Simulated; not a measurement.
**KCoF3: which magnetic order is lowest**

Wanted: the moments of KCoF3 and the energy of each order that was tried.

Calculated with an electronic-structure code; PBEsol with U = 2.1 eV on Co d; plane-wave spin-polarised DFT, collinear, default PAW files, self-consistent single point.

Report form: the programs' logs are mostly left out.

## 1. The starting structure

It takes space group Pm-3m (No. 221, cubic). The conventional cell has a = 4.071 Å, b = 4.071 Å, c = 4.071 Å, α = 90.00°, β = 90.00°, γ = 90.00°. Nearest to K lie 12 F at 2.88 Å. Co has 6 F at 2.04 Å nearest. Nearest to F lie 2 Co at 2.04 Å and 4 K at 2.88 Å. Farther neighbours and most contacts between anions are not listed.

Structure file:

```cif
data_structure
_symmetry_space_group_name_H-M 'Pm-3m'
_symmetry_Int_Tables_number 221
_cell_length_a 4.0710
_cell_length_b 4.0710
_cell_length_c 4.0710
_cell_angle_alpha 90.000
_cell_angle_beta 90.000
_cell_angle_gamma 90.000
_cell_volume 67.47
loop_
_atom_site_label
_atom_site_type_symbol
_atom_site_symmetry_multiplicity
_atom_site_Wyckoff_symbol
_atom_site_fract_x
_atom_site_fract_y
_atom_site_fract_z
_atom_site_occupancy
K1 K 1 a 0.00000 0.00000 0.00000 1
Co1 Co 1 b 0.50000 0.50000 0.50000 1
F1 F 3 c 0.00000 0.50000 0.50000 1
```

## 2. Run 1 (ferro +)

The first start has every moment pointing the same way.

File input.yaml:

```yaml
crystal:
  lattice:
    - [4.071, 0.0, 0.0]
    - [0.0, 4.071, 0.0]
    - [0.0, 0.0, 4.071]
  atoms:
    - { symbol: K, position: [0.0, 0.0, 0.0] }
    - { symbol: Co, position: [0.5, 0.5, 0.5], spin: 3.0 }
    - { symbol: F, position: [0.0, 0.5, 0.5] }
    - { symbol: F, position: [0.5, 0.0, 0.5] }
    - { symbol: F, position: [0.5, 0.5, 0.0] }
magnetization:
  spin_polarized: true
kpoints:
  mp_grid: { grid: [8, 8, 8] }
hamiltonian:
  xc: pbesol
  hubbard:
    sites: [{ species: Co, l: d, u_eff: 2.1 }]
    projectors: ortho-atomic
scf:
  occupations: { method: fermi_dirac, width: 0.1 }
checkpoint:
  write: ground.run
  compress: false
  write_wavefunctions: false
  write_every: 100000
```

Launch:

```bash
> dft run input.yaml --threads 4 --pin off --max-ram 8192MiB --backend cpu --events-out ev --progress --plain --runs-dir out
```

It took 94 s on 4 threads of Arm Neoverse N1, shared host; peak memory 1.7 GiB.

Site moment by atom:

| atom | site moment (μB) |
| --- | --- |
| K1 | 0.00 |
| Co2 | 2.60 |
| F3 | 0.07 |
| F4 | 0.07 |
| F5 | 0.07 |

The run ends ferromagnetic, with moments up to 2.60 μB.

## 3. Run 2 (antiferro q=(1/2,1/2,1/2) +−)

Wavevectors q are in fractions of the reciprocal vectors of the first cell as typed.

Opposed moments come next; the k mesh has the same density, so that energies compare.

To compare like with like, the orbital state of the lowest run so far is carried over.

The cell is doubled to 10 atoms to hold this order.

File input.yaml:

```yaml
crystal:
  lattice:
    - [8.142, 0.0, 0.0]
    - [4.071, 4.071, 0.0]
    - [4.071, 0.0, 4.071]
  atoms:
    - { symbol: K, position: [0.0, 0.0, 0.0] }
    - { symbol: K, position: [0.5, 0.0, 0.0] }
    - { symbol: Co, position: [0.75, 0.5, 0.5], spin: 3.0 }
    - { symbol: Co, position: [0.25, 0.5, 0.5], spin: -3.0 }
    - { symbol: F, position: [0.5, 0.5, 0.5] }
    - { symbol: F, position: [0.0, 0.5, 0.5] }
    - { symbol: F, position: [0.0, 0.0, 0.5] }
    - { symbol: F, position: [0.5, 0.0, 0.5] }
    - { symbol: F, position: [0.0, 0.5, 0.0] }
    - { symbol: F, position: [0.5, 0.5, 0.0] }
magnetization:
  spin_polarized: true
kpoints:
  mp_grid: { grid: [4, 8, 8] }
hamiltonian:
  xc: pbesol
  hubbard:
    occupation_matrices:
      a1_more:
        matrix:
          - [0.9965, 0.0, 0.0, 0.0, 0.0]
          - [0.0, 0.998, 0.0, 0.0, 0.0]
          - [0.0, 0.0, 0.998, 0.0, 0.0]
          - [0.0, 0.0, 0.0, 0.9965, 0.0]
          - [0.0, 0.0, 0.0, 0.0, 0.998]
      a1_less:
        matrix:
          - [0.1482, 0.0698, 0.0698, 0.0, -0.1396]
          - [0.0698, 0.6577, -0.3033, 0.1209, -0.3033]
          - [0.0698, -0.3033, 0.6577, -0.1209, -0.3033]
          - [0.0, 0.1209, -0.1209, 0.1482, 0.0]
          - [-0.1396, -0.3033, -0.3033, 0.0, 0.6577]
    sites:
      - { site: 2, l: d, u_eff: 2.1, starting_ns: [{ spin: up, occupation_matrix: a1_more }, { spin: down, occupation_matrix: a1_less }] }
      - { site: 3, l: d, u_eff: 2.1, starting_ns: [{ spin: up, occupation_matrix: a1_less }, { spin: down, occupation_matrix: a1_more }] }
    projectors: ortho-atomic
scf:
  occupations: { method: fermi_dirac, width: 0.1 }
  lower_state_search: "off"
checkpoint:
  write: ground.run
  compress: false
  write_wavefunctions: false
  write_every: 100000
```

Elapsed: 22 s, on 4 threads; peak memory 1.2 GiB.

Site moment by atom:

| atom | site moment (μB) |
| --- | --- |
| K1 | 0.00 |
| K2 | 0.00 |
| Co3 | 2.54 |
| Co4 | -2.54 |
| F5 | 0.00 |
| F6 | 0.00 |
| F7 | 0.00 |
| F8 | 0.00 |
| F9 | 0.00 |
| F10 | 0.00 |

The run ends antiferromagnetic, with moments up to 2.54 μB, 18.1 meV an atom below the first run in free energy.

## 4. Run 3 (antiferro q=(0,0,1/2) +−)

A self-consistent run from these starting moments shows which magnetic state they lead to.

To compare like with like, the orbital state of the lowest run so far is carried over.

The cell is doubled to 10 atoms to hold this order.

This run holds the same structure in another cell (a 8.142 → 4.071 Å, b 5.757 → 4.071 Å, c 5.757 → 8.142 Å, α 60.0 → 90.0°, β 45.0 → 90.0°, γ 45.0 → 90.0°).

File input.yaml:

```yaml
crystal:
  lattice:
    - [4.071, 0.0, 0.0]
    - [0.0, 4.071, 0.0]
    - [0.0, 0.0, 8.142]
  atoms:
    - { symbol: K, position: [0.0, 0.0, 0.0] }
    - { symbol: K, position: [0.0, 0.0, 0.5] }
    - { symbol: Co, position: [0.5, 0.5, 0.25], spin: 3.0 }
    - { symbol: Co, position: [0.5, 0.5, 0.75], spin: -3.0 }
    - { symbol: F, position: [0.0, 0.5, 0.25] }
    - { symbol: F, position: [0.0, 0.5, 0.75] }
    - { symbol: F, position: [0.5, 0.0, 0.25] }
    - { symbol: F, position: [0.5, 0.0, 0.75] }
    - { symbol: F, position: [0.5, 0.5, 0.0] }
    - { symbol: F, position: [0.5, 0.5, 0.5] }
magnetization:
  spin_polarized: true
kpoints:
  mp_grid: { grid: [8, 8, 4] }
hamiltonian:
  xc: pbesol
  hubbard:
    occupation_matrices:
      a1_more:
        matrix:
          - [0.9913, 0.0, 0.0, 0.0, 0.0]
          - [0.0, 0.998, 0.0, 0.0, 0.0]
          - [0.0, 0.0, 0.998, 0.0, 0.0]
          - [0.0, 0.0, 0.0, 0.9913, 0.0]
          - [0.0, 0.0, 0.0, 0.0, 0.998]
      a1_less:
        matrix:
          - [0.1638, 0.0662, 0.0662, 0.0, -0.1323]
          - [0.0662, 0.6599, -0.305, 0.1146, -0.305]
          - [0.0662, -0.305, 0.6599, -0.1146, -0.305]
          - [0.0, 0.1146, -0.1146, 0.1638, 0.0]
          - [-0.1323, -0.305, -0.305, 0.0, 0.6599]
    sites:
      - { site: 2, l: d, u_eff: 2.1, starting_ns: [{ spin: up, occupation_matrix: a1_more }, { spin: down, occupation_matrix: a1_less }] }
      - { site: 3, l: d, u_eff: 2.1, starting_ns: [{ spin: up, occupation_matrix: a1_less }, { spin: down, occupation_matrix: a1_more }] }
    projectors: ortho-atomic
scf:
  occupations: { method: fermi_dirac, width: 0.1 }
  lower_state_search: "off"
checkpoint:
  write: ground.run
  compress: false
  write_wavefunctions: false
  write_every: 100000
```

Elapsed: 33 s, on 4 threads; peak memory 1.2 GiB.

Site moment by atom:

| atom | site moment (μB) |
| --- | --- |
| K1 | 0.00 |
| K2 | 0.00 |
| Co3 | 2.58 |
| Co4 | -2.58 |
| F5 | 0.07 |
| F6 | -0.07 |
| F7 | 0.07 |
| F8 | -0.07 |
| F9 | 0.00 |
| F10 | 0.00 |

The run ends antiferromagnetic, with moments up to 2.58 μB, 6.48 meV an atom below the first run in free energy.

## 5. Order 4, typed as antiferro q=(0,1/2,1/2) +−

The shells start from the occupation matrices of the lowest run so far, in the hope that the orders share one orbital state.

The cell is doubled to 10 atoms to hold this order.

This run holds the same structure in another cell (b 4.071 → 8.142 Å, c 8.142 → 5.757 Å, α 90.0 → 45.0°).

input.yaml, the sections that differ from step 4:

```yaml
crystal:
  lattice:
    - [4.071, 0.0, 0.0]
    - [0.0, 8.142, 0.0]
    - [0.0, 4.071, 4.071]
  atoms:
    - { symbol: K, position: [0.0, 0.0, 0.0] }
    - { symbol: K, position: [0.0, 0.5, 0.0] }
    - { symbol: Co, position: [0.5, 0.0, 0.5], spin: 3.0 }
    - { symbol: Co, position: [0.5, 0.5, 0.5], spin: -3.0 }
    - { symbol: F, position: [0.0, 0.0, 0.5] }
    - { symbol: F, position: [0.0, 0.5, 0.5] }
    - { symbol: F, position: [0.5, 0.75, 0.5] }
    - { symbol: F, position: [0.5, 0.25, 0.5] }
    - { symbol: F, position: [0.5, 0.25, 0.0] }
    - { symbol: F, position: [0.5, 0.75, 0.0] }
kpoints:
  mp_grid: { grid: [8, 4, 8] }
# magnetization, hamiltonian, scf, checkpoint: as in step 4
```

It took 54 s on 4 threads; peak memory 1.7 GiB; 3.5 min of CPU time.

The run ends antiferromagnetic, with moments up to 2.56 μB, 12.5 meV an atom below the first run in free energy.

## 6. Run 5 (ferro +)

The same order again, its shells started from the orbital state of the lowest run.

File input.yaml:

```yaml
crystal:
  lattice:
    - [4.071, 0.0, 0.0]
    - [0.0, 4.071, 0.0]
    - [0.0, 0.0, 4.071]
  atoms:
    - { symbol: K, position: [0.0, 0.0, 0.0] }
    - { symbol: Co, position: [0.5, 0.5, 0.5], spin: 3.0 }
    - { symbol: F, position: [0.0, 0.5, 0.5] }
    - { symbol: F, position: [0.5, 0.0, 0.5] }
    - { symbol: F, position: [0.5, 0.5, 0.0] }
magnetization:
  spin_polarized: true
kpoints:
  mp_grid: { grid: [8, 8, 8] }
hamiltonian:
  xc: pbesol
  hubbard:
    occupation_matrices:
      a1_more:
        matrix:
          - [0.9913, 0.0, 0.0, 0.0, 0.0]
          - [0.0, 0.998, 0.0, 0.0, 0.0]
          - [0.0, 0.0, 0.998, 0.0, 0.0]
          - [0.0, 0.0, 0.0, 0.9913, 0.0]
          - [0.0, 0.0, 0.0, 0.0, 0.998]
      a1_less:
        matrix:
          - [0.1638, 0.0662, 0.0662, 0.0, -0.1323]
          - [0.0662, 0.6599, -0.305, 0.1146, -0.305]
          - [0.0662, -0.305, 0.6599, -0.1146, -0.305]
          - [0.0, 0.1146, -0.1146, 0.1638, 0.0]
          - [-0.1323, -0.305, -0.305, 0.0, 0.6599]
    sites:
      - { site: 1, l: d, u_eff: 2.1, starting_ns: [{ spin: up, occupation_matrix: a1_more }, { spin: down, occupation_matrix: a1_less }] }
    projectors: ortho-atomic
scf:
  occupations: { method: fermi_dirac, width: 0.1 }
  lower_state_search: "off"
checkpoint:
  write: ground.run
  compress: false
  write_wavefunctions: false
  write_every: 100000
```

It took 21 s on 4 threads; peak memory 0.74 GiB; 81 s of CPU time.

The run ends ferromagnetic, with moments up to 2.60 μB.

It ends on the same state as the earlier run of this order.

## 7. Energies of the orders

Lowest of the starts tried; no proof of the ground state. Ranking, by row:

| typed order | final state | order kept | energy over the lowest (meV an atom) | energy (meV a magnetic atom) | largest moment (μB) | net moment (μB a cell) | atoms |
| --- | --- | --- | --- | --- | --- | --- | --- |
| antiferro q=(1/2,1/2,1/2) +- | antiferromagnetic | yes | 0 | 0 | 2.54 | 0 | 10 |
| antiferro q=(0,1/2,1/2) +- | antiferromagnetic | yes | 5.534 | 27.67 | 2.557 | 0 | 10 |
| antiferro q=(0,0,1/2) +- | antiferromagnetic | yes | 11.6 | 57.97 | 2.576 | 0 | 10 |
| ferro + | ferromagnetic | yes | 18.07 | 90.37 | 2.596 | 3 | 5 |

## 8. Check by the couplings

Couplings from a run on the lowest state (constrained moments), for some of the shells:

| pair | distance (Å) | mean J (meV) | range within the shell (meV) |
| --- | --- | --- | --- |
| Co–Co | 4.07 | -6.68 | 0 |
| Co–Co | 5.76 | -0.0502 | 0 |
| Co–Co | 7.05 | -7.1e-4 | 0 |
| Co–Co | 8.14 | 0.108 | 0 |
| Co–Co | 9.10 | 2.6e-4 | 0 |

With E = −Σ J e·e over ordered pairs, summed pair by pair out to 9.97 Å, the orders cost (meV a magnetic atom):

| typed order | self-consistent | from the couplings |
| --- | --- | --- |
| antiferro q=(1/2,1/2,1/2) +- | 0.0 | 0.0 |
| antiferro q=(0,1/2,1/2) +- | 27.7 | 25.9 |
| antiferro q=(0,0,1/2) +- | 58.0 | 52.7 |
| ferro + | 90.4 | 80.2 |

## 9. What came out

```json
{
  "lowest state found": "antiferromagnetic (typed antiferro q=(1/2,1/2,1/2) +−)",
  "largest site moment in that state": "2.54 μB",
  "net moment a cell in that state": "0 μB",
  "next state": "antiferromagnetic, 27.7 meV a magnetic atom higher"
}
```

What this shows: Of the runs that finished, the antiferromagnetic state from the start «antiferro q=(1/2,1/2,1/2) +−» lies lowest, with moments up to 2.54 μB, 28 meV a magnetic atom below the next, another antiferromagnetic state. The moments on Co change by no more than 3 % between the orders, so they keep their size. The couplings rank the orders as the self-consistent runs do; the largest miss is 10.2 meV, on an order at 90.4 meV.

To bear in mind: Only the starts of this study were tried, which is no proof of the ground state: further patterns and wavevectors are not in the ranking. The cell is a database entry; whether it is the phase that this substance takes at low temperature was not checked, so the results belong to this structure alone. The program's own search for lower states was off in the run that this rests on.

[Logs and program files are shortened in this print: banners, set-up blocks, solver, clock and traceback lines can be left out without a mark of their own.]

[Logs are printed without paths, hosts, clocks, repeated set-up lines and the standing remarks that a program may print on its own settings, such as how far it seeks lower states.]

[Hosts, paths, dates, database ids (printed as entryN), source tags and the programs' standing remarks are cut or masked in the printed files.]

[Where a cell is said to come from a database of computed structures, the database is the Materials Project.]
